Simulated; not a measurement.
## BiTeI (P3m1): the dielectric response by several routes

Wanted: ε∞ of BiTeI (P3m1) from perturbation theory, a sum over states and the RPA step of G0W0, with cost.

Method: linear response on LDA, plane waves, PAW.

In doubt: the program warns that the response may not be converged on this k-mesh (step 2), which bears on dielectric and field responses.

## 1. The starting structure

Symmetry: P3m1, No. 156, trigonal system. The conventional cell has a = 4.339 Å, b = 4.339 Å, c = 6.854 Å, α = 90.00°, β = 90.00°, γ = 120.00°. Nearest to Bi lie 3 Te at 3.02 Å and 3 I at 3.25 Å. Nearest to Te lie 3 Bi at 3.02 Å. I has 3 Bi at 3.25 Å nearest. Farther neighbours and most contacts between anions are not listed.

Geometry: measured lattice cell, ions relaxed with LDA; the structure entry is the Materials Project's. The runs that relaxed it are not among those shown. Spin-orbit coupling is left out unless a step names it.

## 2. Response to a homogeneous field

ε∞ sets how strongly the crystal screens. Perturbation theory gives it with local fields and without a sum over empty bands.

This step: dielectric response by perturbation theory, LDA, plane waves, PAW; PAW set soft_1.

input.yaml

```yaml
crystal:
  lattice:
    - [4.3391, 0.0, 0.0]
    - [-2.16955, 3.757771, 0.0]
    - [0.0, 0.0, 6.854]
  atoms:
    - { symbol: Bi, position: [0.0, 0.0, 0.921036962] }
    - { symbol: Te, position: [0.6666666667, 0.3333333333, 0.6749445751] }
    - { symbol: I, position: [0.3333333333, 0.6666666667, 0.2233184529] }
kpoints:
  mp_grid: { grid: [6, 6, 4] }
hamiltonian:
  xc: lda
  pseudopotentials: { kind: paw, paw: { folder: soft_1 }, xc_functional: pbe }
scf:
  occupations: { method: fixed }
dielectric: {}
```

The run is started by

```
> dft run input.yaml --threads 3 --pin off --max-ram 92160MiB --backend cuda --events-out ev --progress --plain --runs-dir out --devices 1 --max-vram 13GiB
```

Numbers of over 12 decimals in the logs are rounded to 6 here.

Log:

```text
GPUs: using 1 of 1 available (devices: 1).
Engine: dft, x86_64-unknown-linux-gnu
Pseudopotentials: kind: paw
Pseudopotential: Bi, paw, valence charge 15, recommended cutoff 420 eV (normal), soft_1/Bi.paw
Pseudopotential: Te, paw, valence charge 16, recommended cutoff 420 eV (normal), soft_1/Te.paw
Pseudopotential: I, paw, valence charge 17, recommended cutoff 420 eV (normal), soft_1/I.paw
Functional definition: SPW92
  exchange = slater_x
  correlation = pw_c
device memory: the entry about to start is reckoned to put 2.1 GiB on a device that reports 59.0 GiB free (of which the cap on the GPU budget leaves the run 13.0 GiB)
GPU FFT provider: cuFFT
GPU libraries: cuBLAS 13.8.2, cuFFT 12.4.0, cuSOLVER 12.3.4
Crystal: 3 atoms, lattice volume = 111.757 Å³
Basis set: ecut = 420 eV, 2213 PW (Γ), exchange–correlation on 60×60×96 points (8 copies of the dense FFT grid, shifted against one another)
Bands: 29, of which v1, the nominal top of the filled ones, is band 24 counted from 1 (23 counted from 0)
Symmetry: 6 space group operations
k-points: 47 of 144 (irreducible under 2 space group operations, time reversal used)
Non-local potential: Bi, projectors of the file, l = 0: 2, l = 1: 2, l = 2: 2, l = 3: 1
Non-local potential: Te, projectors of the file, l = 0: 2, l = 1: 2, l = 2: 2, l = 3: 1
Non-local potential: I, projectors of the file, l = 0: 2, l = 1: 2, l = 2: 2, l = 3: 1
PAW form: soft (Blöchl's): semilocal exchange-correlation on the pseudo side does not see the compensation charge
PAW frozen core: Bi, regenerated for the run's functional, and the local potential with it (the file was generated under x = pbe(κ = 0.804, μ = 0.219515), c = pbe(β = 0.066725))
PAW frozen core: Te, regenerated for the run's functional, and the local potential with it (the file was generated under x = pbe(κ = 0.804, μ = 0.219515), c = pbe(β = 0.066725))
PAW frozen core: I, regenerated for the run's functional, and the local potential with it (the file was generated under x = pbe(κ = 0.804, μ = 0.219515), c = pbe(β = 0.066725))
PAW one-centre angular grid: Bi, 590 points (default); XC on 64 Gauss nodes
PAW one-centre angular grid: Te, 590 points (default); XC on 64 Gauss nodes
PAW one-centre angular grid: I, 590 points (default); XC on 64 Gauss nodes
Initial density: superposition of atomic densities (chi_scale 0.1, normalization cell, long waves kept (reshape's long-wave potential 0.16 eV rms))
Initial wavefunctions: pseudopotential atomic-orbital guess
GPU buffer pool allocated for 43200 grid points (all kernels)
GPU transforms: local potential and band sums: pruned to the plane-wave sphere, on 30×30×45
Functional: x = slater, c = lda
SCF iter   1: F=—  HF=-26274.074724 eV  |F-HF|=—  |Δ(HF+E_count)|=         —  Δρ=4.55e-2  dr2=1.19e1  ethr=3.10e-3  ⟨swp⟩=5.0  Hψ=5054  notcnv=0  defer=114
preconditioner: auto → Resta (q_TF=auto, 2.370 Å⁻¹)  ε∞=3.8  [insulator: Δε(μ)=1.020 eV  Ē_g=8.850 eV  n_scr=22 (ndim 8)  ℏωp=14.9 eV  f_vac=0.036  ε∞_Penn≈3.8]
SCF iter   2: F=—  HF=-26272.026634 eV  |F-HF|=—  |Δ(HF+E_count)|=    2.05e0  Δρ=1.09e-2  dr2=1.19e-1  ethr=3.10e-3  ⟨swp⟩=4.6  Hψ=3290  notcnv=0  defer=114
SCF iter   3: F=—  HF=-26272.030696 eV  |F-HF|=—  |Δ(HF+E_count)|=   4.06e-3  Δρ=6.33e-3  dr2=3.82e-2  ethr=2.48e-4  ⟨swp⟩=2.3  Hψ=2492  notcnv=0  defer=133
SCF iter   4: F=—  HF=-26272.036966 eV  |F-HF|=—  |Δ(HF+E_count)|=   6.27e-3  Δρ=7.60e-4  dr2=7.59e-4  ethr=7.96e-5  ⟨swp⟩=2.0  Hψ=1841  notcnv=0  defer=138
SCF iter   5: F=—  HF=-26272.036974 eV  |F-HF|=—  |Δ(HF+E_count)|=   8.02e-6  Δρ=2.11e-4  dr2=1.10e-4  ethr=1.58e-6  ⟨swp⟩=2.3  Hψ=2294  notcnv=0  defer=138
SCF iter   6: F=—  HF=-26272.036913 eV  |F-HF|=—  |Δ(HF+E_count)|=   6.06e-5  Δρ=8.07e-5  dr2=2.56e-5  ethr=2.30e-7  ⟨swp⟩=2.2  Hψ=1757  notcnv=0  defer=137
SCF iter   7: F=—  HF=-26272.036921 eV  |F-HF|=—  |Δ(HF+E_count)|=   8.18e-6  Δρ=2.38e-5  dr2=1.37e-6  ethr=5.34e-8  ⟨swp⟩=2.0  Hψ=1540  notcnv=0  defer=124
SCF iter   8: F=—  HF=-26272.037098 eV  |F-HF|=—  |Δ(HF+E_count)|=   1.77e-4  Δρ=6.31e-6  dr2=6.68e-8  ethr=2.85e-9  ⟨swp⟩=2.2  Hψ=1999  notcnv=0  defer=100
SCF iter   9: F=—  HF=-26272.037098 eV  |F-HF|=—  |Δ(HF+E_count)|=   1.38e-8  Δρ=1.52e-6  dr2=6.46e-9  ethr=1.39e-10  ⟨swp⟩=2.0  Hψ=2123  notcnv=0  defer=100
SCF iter  10: F=—  HF=-26272.037098 eV  |F-HF|=—  |Δ(HF+E_count)|=  6.08e-10  Δρ=4.41e-7  dr2=3.70e-10  ethr=1.35e-11  ⟨swp⟩=2.5  Hψ=2153  notcnv=0  defer=100
SCF iter  11: F=-26272.037098 eV  HF=-26272.037098 eV  |F-HF|=1.09e-11  |Δ(HF+E_count)|=  4.00e-11  Δρ=1.54e-7  dr2=4.27e-11  ethr=1.00e-12  ⟨swp⟩=14.1  Hψ=7694  notcnv=0
SCF 1 converged in 11 iterations: F = -26272.037098 eV  dr2 = 4.27e-11
  greatest PAW one-centre occupation: 0.999 electrons in one spin orbital (limit 2), on the I atom at site 2 (counted from 0), in its partial waves of l = 2
the response reads at least the filled bands of the reference SCF and the lowest empty band at each k-point, and that SCF's band table does not vouch for those bands. The notice of the band table in this run's record says why
device memory: the entry about to start is reckoned to put 0.1 GiB on a device that reports 55.6 GiB free (of which the cap on the GPU budget leaves the run 13.0 GiB)
device memory: the entry about to start is reckoned to put 1.2 GiB on a device that reports 55.1 GiB free (of which the cap on the GPU budget leaves the run 12.9 GiB)
DFPT response loops at Γ: preconditioner auto → Resta (q_TF=auto, 2.370 Å⁻¹)  ε∞=7.3 (no band partly filled); β = 1.00, the filter's whole step (`scf.mixing.beta` (0.50) is not read by the response loops at its default; to damp them type it under 1.00, their step now; it binds the ground state too); Broyden in place of MSR1
── the response to a field inside a basis, on 6×6×4 k-points: an SCF that follows is theirs, and a resumed run solves both again ──
device memory: the entry about to start is reckoned to put 0.3 GiB on a device that reports 64.5 GiB free (of which the cap on the GPU budget leaves the run 12.9 GiB)
GPU FFT provider: cuFFT
GPU libraries: cuBLAS 13.8.2, cuFFT 12.4.0, cuSOLVER 12.3.4
Bands: 25, of which v1, the nominal top of the filled ones, is band 24 counted from 1 (23 counted from 0)
k-points: 42 of 144 (irreducible under 2 space group operations, time reversal used)
Initial density: handed on by an earlier stage of this run
Initial wavefunctions: pseudopotential atomic-orbital guess (no wavefunctions were taken with the density)
GPU buffer pool allocated for 43200 grid points (all kernels)
GPU transforms: band sums: pruned to the plane-wave sphere, on 30×30×45
Eigensolver: Dense (42 Hₖ)
SCF iter   1: F=—  HF=-26272.016533 eV  |F-HF|=—  |Δ(HF+E_count)|=         —  Δρ=2.23e-4  dr2=5.12e-5  ethr=1.00e-1
preconditioner: auto → Resta (q_TF=auto, 2.370 Å⁻¹)  ε∞=5.3  [insulator: Δε(μ)=1.310 eV  Ē_g=7.179 eV  n_scr=22 (ndim 8)  ℏωp=14.9 eV  f_vac=0.045  ε∞_Penn≈5.3]
SCF iter   2: F=—  HF=-26272.016523 eV  |F-HF|=—  |Δ(HF+E_count)|=   1.00e-5  Δρ=1.17e-4  dr2=1.24e-5  ethr=1.07e-7
SCF iter   3: F=—  HF=-26272.016520 eV  |F-HF|=—  |Δ(HF+E_count)|=   2.73e-6  Δρ=1.58e-5  dr2=3.08e-7  ethr=2.58e-8
SCF iter   4: F=-26272.016520 eV  HF=-26272.016520 eV  |F-HF|=2.31e-9  |Δ(HF+E_count)|=   1.61e-9  Δρ=4.30e-6  dr2=2.92e-8  ethr=6.41e-10
SCF 1 converged in 4 iterations: F = -26272.016520 eV  dr2 = 2.92e-8
device memory: the entry about to start is reckoned to put 0.1 GiB (of the 0.2 GiB reckoned in all, the device holds 0.1 GiB already) on a device that reports 58.2 GiB free (of which the cap on the GPU budget leaves the run 12.9 GiB)
device memory: the entry about to start is reckoned to put 1.9 GiB on a device that reports 56.4 GiB free (of which the cap on the GPU budget leaves the run 12.8 GiB)
DFPT response loops at Γ: preconditioner auto → Resta (q_TF=auto, 2.370 Å⁻¹)  ε∞=6.8 (no band partly filled); β = 1.00, the filter's whole step (`scf.mixing.beta` (0.50) is not read by the response loops at its default; to damp them type it under 1.00, their step now; it binds the ground state too); Broyden in place of MSR1
WARN: field response: inside a basis, on 6×6×4 points, no mesh in reach settles it: take ε∞, Z* and everything formed from them with what they may err, as stated (eps_inf_uncertainty, zstar_uncertainty_e), and compare with field_mesh: kpoints on a denser kpoints.mp_grid
SCF converged after 11 iterations
Free energy (F): -26272.037098 eV
Harris-Foulkes:  -26272.037098 eV  (|F-HF|=1.09e-11)
Internal energy: -26272.037098 eV  (E = F + TS)
E sigma→0 (E₀):  -26272.037098 eV
Fermi energy:    7.035829 eV
--- Per-component energies (eV) ---
  E_band       = -782.181089
  E_kinetic    = 586.104333
  E_local      = -5366.484673  (includes V_loc(G=0)·N_el)
  E_nonlocal   = 605.248785
  E_hartree    = 2381.281162
  E_xc         = -381.072865
  E_vxc        = -346.267527  (∫ρ·V_xc dr)
  E_paw        = -19495.473985  (= ΣΔE_a)
  E_vpaw       = -1023.342260  (= ΣTr[D̂ρ^β])
  E_aug_tail   = -0.002174  (compensation charges beyond the density's cutoff)
  E_ewald      = -4603.092693
  E_core_change = 1.455012  (= ΣΔE_core)
  E_smearing   = -0.000000  (= −TS)
  E_closure    = 0.000000  (closes the sum)
  Σ components = -26272.037098   (vs F -26272.037098, Δ=0.00e0)
--- Band table (eV; the first three rows and the last of 47) ---
  k-point 0: bands = [... 20 lower, 5.7101, 6.1979, 6.1979, 6.2758, 8.6018, 9.1441, 9.1441, 12.9339, ... 1 higher]
  k-point 1: bands = [... 20 lower, 5.6506, 6.3144, 6.3144, 6.6821, 8.3961, 9.0008, 9.0008, 12.7511, ... 1 higher]
  k-point 2: bands = [... 20 lower, 5.6060, 6.4215, 6.4215, 7.0358, 8.1502, 8.8580, 8.8580, 12.4895, ... 1 higher]
  k-point 46: bands = [... 20 lower, 4.1591, 5.1812, 5.8741, 6.5396, 9.2339, 9.8340, 10.3825, 12.0001, ... 1 higher]
--- Dielectric response (ions clamped): 3 representative field directions + reference, inside a basis on a mesh of 144 k-points (Σ response iterations 18) ---
  ε∞ (high-frequency dielectric tensor):
       14.562698     0.000000     0.000000
       -0.000000    14.562698     0.000000
        0.000000     0.000000     9.264719
  Born effective charges Z* (e; rows j = field, columns β = displacement):
    site 0:
         5.49503   -0.00000    0.00000
         0.00000    5.49503   -0.00000
         0.00000   -0.00000    1.72139
    site 1:
        -2.73229   -0.00000   -0.00000
        -0.00000   -2.73229    0.00000
         0.00000    0.00000    0.03254
    site 2:
        -2.76274    0.00000    0.00000
        -0.00000   -2.76274   -0.00000
         0.00000   -0.00000   -1.75393
  Z* charge neutrality: 1.034e-2 e pre-enforcement
  solved inside a basis spanned on kpoints, on 6×6×4 k-points, which do not settle them: ε∞ is read to err by 4.9e0, Z* by 2.0e0 e (field_mesh: kpoints solves on kpoints); Z* is corrected for what the basis lacks
```

The job ended after 44 s (1 × NVIDIA H100 80GB HBM3 (shared by 6 runs) with 3 threads of AMD EPYC 7R13 (Zen 3), shared host; peak memory 1.6 GiB).

Numbers from this step:

| Item | Value |
| --- | --- |
| stated error of ε∞ | 4.9 |

One over ε∞ averages 0.08, well under the quarter of exact exchange in PBE0, which by this rule of thumb may open the gap too far.

High-frequency dielectric tensor:

```
14.56  0.00  0.00
 0.00 14.56  0.00
 0.00  0.00  9.26
```

Born effective charge (e), principal values of the symmetric part by kind of site:

| atom | atoms with these values | low | middle | high | mean |
| --- | --- | --- | --- | --- | --- |
| Bi1 | 1 | 1.72 | 5.50 | 5.50 | 4.24 |
| Te2 | 1 | -2.73 | -2.73 | 0.03 | -1.81 |
| I3 | 1 | -2.76 | -2.76 | -1.75 | -2.43 |

In full for Bi1:

```
5.50 0.00 0.00
0.00 5.50 0.00
0.00 0.00 1.72
```

## 3. Independent-particle spectrum

The independent-particle spectrum shows where the oscillator strength lies, before excitons and local fields.

This step: independent-particle optics on LDA, plane waves, PAW; PAW set soft_1.

Edit input.yaml of step 2 so:

```diff
@@ -16,2 +16,4 @@
   occupations: { method: fixed }
-dielectric: {}
+  n_extra_bands: 76
+output:
+  optics: { e_range: [0, 25], de: 0.1, sigma: 0.2 }
```

Log:

```text
[...]
GPUs: using 1 of 1 available (devices: 1).
[...]
GPU FFT provider: cuFFT
GPU libraries: cuBLAS 13.8.2, cuFFT 12.4.0, cuSOLVER 12.3.4
Crystal: 3 atoms, lattice volume = 111.757 Å³
Basis set: ecut = 420 eV, 2213 PW (Γ)
Bands: 100, of which v1, the nominal top of the filled ones, is band 24 counted from 1 (23 counted from 0)
Symmetry: 6 space group operations
[...]
k-points: 24 of 144 (time reversal used)
[...]
GPU buffer pool allocated for 43200 grid points (all kernels)
[...]
SCF iter   1: F=—  HF=-26274.077392 eV  |F-HF|=—  |Δ(HF+E_count)|=         —  Δρ=4.57e-2  dr2=1.20e1  ethr=3.10e-3  ⟨swp⟩=5.0  Hψ=8340  notcnv=0  defer=1764
[...]
SCF iter  14: F=-26272.037097 eV  HF=-26272.037097 eV  |F-HF|=3.64e-12  |Δ(HF+E_count)|=  3.64e-11  Δρ=5.34e-8  dr2=5.24e-12  ethr=1.00e-12  ⟨swp⟩=16.7  Hψ=25701  notcnv=0
SCF 1 converged in 14 iterations: F = -26272.037097 eV  dr2 = 5.24e-12
[...]
Optics k sum: 0 of 24 k-points
Optics k sum: 2 of 24 k-points
[...]
Optics k sum: 24 of 24 k-points
[...]
SCF converged after 14 iterations
Free energy (F): -26272.037097 eV
[...]
Internal energy: -26272.037097 eV  (E = F + TS)
E sigma→0 (E₀):  -26272.037097 eV
Fermi energy:    7.035828 eV
[...]
--- Band table (eV; the first three rows and the last of 24) ---
  k-point 0: bands = [... 20 lower, 5.7101, 6.1979, 6.1979, 6.2758, 8.6018, 9.1441, 9.1441, 12.9339, ... 72 higher]
  k-point 1: bands = [... 20 lower, 5.6506, 6.3144, 6.3144, 6.6821, 8.3961, 9.0008, 9.0008, 12.7511, ... 72 higher]
  k-point 2: bands = [... 20 lower, 5.6060, 6.4215, 6.4215, 7.0358, 8.1502, 8.8580, 8.8580, 12.4895, ... 72 higher]
  k-point 23: bands = [... 20 lower, 3.3695, 6.0452, 6.2721, 6.6014, 8.9987, 9.4973, 9.9594, 13.6490, ... 72 higher]
```

Elapsed: 3 min, on 1 × NVIDIA H100 80GB HBM3 (shared by 6 runs) with 3 threads; peak memory 1.5 GiB; 6.5 min of CPU time.

Numbers from this step:

```yaml
eps_infinity_without_local_fields_xx_yy_zz: 15.85, 15.85, 13.83
electrons_in_the_f_sum_xx_yy_zz: 46.84, 46.84, 47.03
bands_in_the_explicit_sum_the_static_value_is_completed_to_all_bands: 100
```

The sum gives ε∞ = 15.85 and 13.83 without local fields.

[end of part 1 of 2]

[Paths, hosts, dates, memory and timing lines, banners, echoed tables and standing remarks are left out of the program output.]

[Logs are printed without paths, hosts, clocks, repeated set-up lines and the standing remarks that a program may print on its own settings, such as how far it seeks lower states.]

[Runs of the session that timed out or met a known fault of the program may be left out.]

[Cells called generated may have been cut or substituted from an entry of the Crystallography Open Database or the Materials Project.]

[Hosts, paths, dates, database ids (printed as entryN), source tags and the programs' standing remarks are cut or masked in the printed files.]
